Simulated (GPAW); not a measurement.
**Energy-loss spectra of SiC (Moissanite 3C) at finite momentum**

What would EELS show for SiC (Moissanite 3C) at finite q?

Method: DFT, revPBE, plane-wave PAW (GPAW data sets), scalar-relativistic, RPA, finite momentum transfer, in GPAW 26.7.0.

## Step 1: Starting point

Symmetry: F-43m, No. 216, cubic system. Conventional cell: a = 4.358 Å, b = 4.358 Å, c = 4.358 Å, α = 90.00°, β = 90.00°, γ = 90.00°. Nearest to Si lie 4 C at 1.89 Å. Nearest to C lie 4 Si at 1.89 Å. Farther neighbours are not listed.

Coordinates:

```cif
data_structure
_symmetry_space_group_name_H-M 'P 1'
_symmetry_Int_Tables_number 1
_cell_length_a 3.0816
_cell_length_b 3.0816
_cell_length_c 3.0816
_cell_angle_alpha 60.000
_cell_angle_beta 60.000
_cell_angle_gamma 60.000
_cell_volume 20.69
loop_
_atom_site_label
_atom_site_type_symbol
_atom_site_fract_x
_atom_site_fract_y
_atom_site_fract_z
_atom_site_occupancy
Si1 Si 0.00000 0.00000 0.00000 1
C2 C 0.75000 0.75000 0.75000 1
```

## Step 2: Bands for the response

At the fixed density, many empty bands are solved on the mesh of the response, since the spectrum sums over them.

This step: DFT, revPBE, plane-wave PAW (GPAW data sets), scalar-relativistic, bands at fixed density (GPAW 26.7.0).

nscf.py

```python
from ase.dft.bandgap import bandgap
from gpaw import GPAW, FermiDirac

calc = GPAW('gs.gpw').fixed_density(kpts={'size': (16, 16, 16), 'gamma': True}, nbands=22, convergence={'bands': 16},
                                    occupations=FermiDirac(0.001), txt='nscf.txt')
print('gap (eV)', bandgap(calc, output=None)[0])
print('direct gap (eV)', bandgap(calc, direct=True, output=None)[0])
calc.write('full.gpw', mode='all')
```

On the command line:

```console
$ OMP_NUM_THREADS=1 python nscf.py
```

Numbers of over 12 decimals in the logs are rounded to 6 here.

The program printed:

```text
Diagonalizing LCAO Hamiltonian
Converting LCAO to pw mode
convergence criteria:
- Maximum integral of absolute [eigenst]ate change: 4e-08 eV^2 / valence electron
maximum number of iterations: 150

SCF iterations
|iter     |      energy | eigst |  dens |
|iter:   1||             | +2.90 |       |
|iter:   2||             | +1.13 |       |
|iter:   3||             | -1.28 |       |
|iter:   4||             | -3.04 |       |
|iter:   5||             | -5.05 |       |
|iter:   6||             | -6.57 |       |
|iter:   7||             | -7.75c|       |
SCF steps: 7
  __  _  _
 | _ |_)|_||  |
 |__||  | ||/\| - 26.7.0

Versions:
  Python: 3.12.14
  ASE:    3.29.0
  Numpy:  2.5.5
  Scipy:  1.18.1
  Libxc:  7.0.0

Input parameters:
  mode=PW(ecut=500.0),
  convergence={'bands': 16},
  gpts=array([16, 16, 16]),
  kpts=MonkhorstPack(size=(16, 16, 16), gamma=True),
  maxiter=150,
  nbands=22,
  occupations=Occupations(name='fermi-dirac', width=0.001, fixmagmom=False),
  parallel={},
  xc=XC(name='revPBE')

--- standard output ---
gap (eV) 1.353565
direct gap (eV) 4.548912
```

The job ended after 17 s (1 thread of Arm Neoverse V2, shared host; peak memory 0.17 GiB).

This step gave:

| Item | Value |
| --- | --- |
| gap on the k-mesh | 1.354 eV |
| direct gap on the mesh | 4.549 eV |

## Step 3: Loss at finite momentum

The inverse dielectric function at finite momentum is what electrons and inelastic X-rays measure.

This step: DFT, revPBE, plane-wave PAW (GPAW data sets), scalar-relativistic, RPA, finite momentum transfer (GPAW 26.7.0).

eels.py

```python
import numpy as np
from gpaw.response.df import DielectricFunction

df = DielectricFunction('full.gpw', frequencies={'type': 'nonlinear', 'domega0': 0.03, 'omega2': 8},
                        ecut=80,
                        eta=0.15,
                        nbands=16,
                        txt='df.txt')
for i, q_c in enumerate([[0.0625000000, 0.0625000000, 0.0000000000], [0.1250000000, 0.1250000000, 0.0000000000], [0.1875000000, 0.1875000000, 0.0000000000], [0.3750000000, 0.3750000000, 0.0000000000], [0.5000000000, 0.5000000000, 0.0000000000]]):
    df.get_eels_spectrum(xc='RPA', q_c=np.array(q_c), filename=f'eels_{i}.csv')
```

On the command line:

```console
$ OMP_NUM_THREADS=1 python eels.py
```

The program printed:

```text
Using integrator: PointIntegrator
NonLinearFrequencyDescriptor(from 0.000 to 49.845 eV, 465 points)
Nonperiodic BCs:  [False False False]
Using integrator: PointIntegrator
NonLinearFrequencyDescriptor(from 0.000 to 49.845 eV, 465 points)
Nonperiodic BCs:  [False False False]

Calculating chi0 body with:
    Ground state adapter containing:
    Number of spins: 1
    Number of kpoints: 4096
    Number of irreducible kpoints: 145
    Number of completely occupied states: 4
    Number of partially occupied states: 4

    Linear response parametrization:
    q_c: [0.0625, 0.0625, 0.0]
    Number of frequency points: 465
    Planewave cutoff: 80.0
    Number of bands: 16
    Number of planewaves: 27
    Broadening (eta): 0.15

Integrating chi0 body.

Symmetries of q_c:
    Direct symmetries (Uq -> q): 4
    Indirect symmetries (TUq -> q): 4
In total 8 allowed symmetries.

648 groups of equivalent kpoints. 84.1796875% reduction.

Integral kind: spectral function
```

Wall time 18 s (1 thread); peak memory 0.23 GiB.

This step gave:

- centre of weight of the strongest loss peak in the window: 23.10 eV

The loss function −Im 1/ε(q,E) has structure finer than the step of the table below, so its rows give means over 1 eV, whole bins alone (the curve runs from 0 to 29.9 eV). Peaks (eV: height): q = 0.18 Å⁻¹ 22.6: 3.64; q = 0.36 Å⁻¹ 22.2: 3.38, 25.0: 3.19; q = 0.54 Å⁻¹ 25.1: 2.91; q = 1.08 Å⁻¹ 20.4: 1.25, 27.6: 1.81; q = 1.44 Å⁻¹ 22.7: 0.966, 28.5: 1.50.

The momentum lies along (0.00, 0.00, 1.00). Loss function −Im 1/ε(q,E) against energy loss; means over each step:

```tsv
energy loss (eV)	q = 0.18 Å⁻¹	q = 0.36 Å⁻¹	q = 0.54 Å⁻¹	q = 1.08 Å⁻¹	q = 1.44 Å⁻¹
1	7.0e-4	6.9e-4	6.9e-4	8.1e-4	8.8e-4
2	0.00148	0.00146	0.00146	0.00424	0.00412
3	0.00244	0.00242	0.00280	0.00893	0.00769
4	0.00419	0.00448	0.00712	0.0122	0.0106
5	0.0172	0.0166	0.0171	0.0209	0.0173
6	0.0362	0.0449	0.0530	0.0454	0.0358
7	0.0602	0.0616	0.0626	0.0682	0.0689
8	0.0906	0.0800	0.0714	0.0794	0.0765
9	0.0964	0.0996	0.100	0.0903	0.0912
10	0.124	0.120	0.114	0.107	0.109
11	0.149	0.148	0.144	0.125	0.129
12	0.202	0.189	0.180	0.149	0.130
13	0.230	0.225	0.205	0.176	0.157
14	0.294	0.292	0.274	0.193	0.184
15	0.351	0.341	0.337	0.226	0.207
16	0.398	0.403	0.392	0.314	0.270
17	0.487	0.529	0.556	0.473	0.353
18	0.711	0.727	0.766	0.648	0.526
19	0.898	0.926	0.983	0.931	0.698
20	1.43	1.34	1.24	1.19	0.828
21	2.69	2.27	1.85	1.14	0.726
22	3.57	3.15	2.43	0.996	0.845
23	3.34	3.09	2.67	1.09	0.936
24	2.94	2.74	2.62	1.27	0.817
25	2.93	2.95	2.77	1.54	0.758
26	1.98	2.08	2.24	1.61	0.924
27	1.14	1.37	1.67	1.66	1.11
28	0.773	0.980	1.22	1.78	1.29
29	0.640	0.749	0.916	1.55	1.42
```

## Step 4: Loss with ALDA

The adiabatic LDA kernel adds short-range exchange and correlation to the response; in crystals it binds no excitons.

This step: DFT, revPBE, plane-wave PAW (GPAW data sets), scalar-relativistic, linear-response TDDFT with the ALDA kernel, finite momentum transfer (GPAW 26.7.0).

eels.py

```python
import numpy as np
from gpaw.response.df import DielectricFunction

df = DielectricFunction('full.gpw', frequencies={'type': 'nonlinear', 'domega0': 0.03, 'omega2': 8},
                        ecut=80,
                        eta=0.15,
                        nbands=16,
                        txt='df.txt')
for i, q_c in enumerate([[0.2500000000, 0.0000000000, 0.0000000000], [0.5000000000, 0.0000000000, 0.0000000000]]):
    df.get_eels_spectrum(xc='ALDA', q_c=np.array(q_c), filename=f'eels_{i}.csv')
```

On the command line:

```console
$ OMP_NUM_THREADS=1 python eels.py
```

The program printed:

```text
Using integrator: PointIntegrator
NonLinearFrequencyDescriptor(from 0.000 to 49.845 eV, 465 points)
Nonperiodic BCs:  [False False False]
Using integrator: PointIntegrator
NonLinearFrequencyDescriptor(from 0.000 to 49.845 eV, 465 points)
Nonperiodic BCs:  [False False False]

Calculating chi0 body with:
    Ground state adapter containing:
    Number of spins: 1
    Number of kpoints: 4096
    Number of irreducible kpoints: 145
    Number of completely occupied states: 4
    Number of partially occupied states: 4

    Linear response parametrization:
    q_c: [0.25, 0.0, 0.0]
    Number of frequency points: 465
    Planewave cutoff: 80.0
    Number of bands: 16
    Number of planewaves: 34
    Broadening (eta): 0.15

Integrating chi0 body.

Symmetries of q_c:
    Direct symmetries (Uq -> q): 6
    Indirect symmetries (TUq -> q): 0
In total 6 allowed symmetries.

816 groups of equivalent kpoints. 80.078125% reduction.

Integral kind: spectral function
```

Wall time 9.4 s (1 thread); peak memory 0.36 GiB.

This step gave:

* centre of weight of the strongest loss peak in the window: 24.25 eV

The loss function −Im 1/ε(q,E) has structure finer than the step of the table below, so its rows give means over 1 eV, whole bins alone (the curve runs from 0 to 29.9 eV). Peaks (eV: height): q = 0.62 Å⁻¹ 24.8: 3.60; q = 1.25 Å⁻¹ 26.9: 1.62.

The momentum lies along (-0.58, 0.58, 0.58). The loss function −Im 1/ε(q,E) by energy loss; means over each step:

```tsv
energy loss (eV)	q = 0.62 Å⁻¹	q = 1.25 Å⁻¹
1	6.0e-4	4.6e-4
2	0.00126	0.00102
3	0.00222	0.00250
4	0.00569	0.00480
5	0.0111	0.00730
6	0.0213	0.0123
7	0.0370	0.0199
8	0.0631	0.0338
9	0.0838	0.0603
10	0.0943	0.0852
11	0.128	0.140
12	0.156	0.185
13	0.204	0.194
14	0.254	0.195
15	0.295	0.210
16	0.342	0.290
17	0.464	0.453
18	0.671	0.615
19	0.981	0.698
20	1.38	0.921
21	1.80	1.08
22	2.18	1.06
23	2.48	1.18
24	2.82	1.25
25	3.42	1.38
26	2.33	1.49
27	1.44	1.56
28	1.07	1.45
29	0.925	1.38
```

## Step 5: Outcome

```
centre of weight of the strongest loss peak in the window (loss at finite momentum, q = 0.18 per Å) : 23.1 eV
centre of weight of the strongest loss peak in the window (loss with ALDA, q = 0.62 per Å)          : 24.3 eV
```

**Reading.** At q = 0.18 Å⁻¹ the loss function has distinct maxima near 22.6 eV and 25.0 eV. Heights and fine structure depend on the k-mesh and the broadening typed. The window ends at 30 eV, and stronger loss can lie above it. Excitons are missing, and the revPBE gap shifts the onset of loss. Besides steps told in other documents, this task had 2 runs with a known fault of program or setting; those not told in a step above aren't shown.

[Machine, clock and banner lines and Python warnings are left out of the logs.]

[Logs are printed without paths, hosts, clocks, repeated set-up lines and the standing remarks that a program may print on its own settings, such as how far it seeks lower states.]

[Hosts, paths, dates, database ids (printed as entryN), source tags and the programs' standing remarks are cut or masked in the printed files.]
